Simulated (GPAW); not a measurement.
An input for GPAW 26.7.0 (Cu3N (Pm-3m)):

```python
import json
import numpy as np
from gpaw.mpi import world
from gpaw.response.g0w0 import G0W0

gw = G0W0('full.gpw',
    filename='gw',
    kpts=[0, 7, 8, 9],
    bands=(17, 21),
    ecut=175,
    nbands=290,
    integrate_gamma='WS',
    ppa=True)
gw.calculate()
res = {mode: {k: v for k, v in r.items() if k != 'sigma_eskwn'}
       for mode, r in gw.all_results.items()}

if world.rank == 0:
    with open('result.json', 'w') as f:
        json.dump(res, f, default=lambda x: x.tolist())
```

The database entry behind the starting cell differs from later determinations by our own check (0.1 to 0.3 % short, probably kX units), so it need not match the best structure at ambient conditions.

```sh
mpirun -n 8 gpaw python run.py
```

The stored states that it reads are on a 4×4×4 mesh. It takes space group Pm-3m (No. 221, cubic). The conventional cell has a = 3.807 Å, b = 3.807 Å, c = 3.807 Å, α = 90.00°, β = 90.00°, γ = 90.00°. Nearest to Cu lie 2 N at 1.90 Å. Nearest to N lie 6 Cu at 1.90 Å. Farther neighbours and most contacts between anions are not listed.

**Question.** How long will it take on 8 MPI ranks of Intel Xeon 6975P-C (Granite Rapids), shared host, and how much memory?

It took 2.1 min; on shared hardware allow 64 s to 4.3 min. Peak host memory was 3.0 GiB.

The screening grows as filled bands × empty bands × pairs of k points, times the square of the screening basis for the matrix.

[Paths, hosts, dates, memory and timing lines, banners, echoed tables and standing remarks are left out of the program output.]

[Logs are printed without paths, hosts, clocks, repeated set-up lines and the standing remarks that a program may print on its own settings, such as how far it seeks lower states.]

[Runs of the session that timed out or met a known fault of the program may be left out.]

[Hosts, paths, dates, database ids (printed as entryN), source tags and the programs' standing remarks are cut or masked in the printed files.]
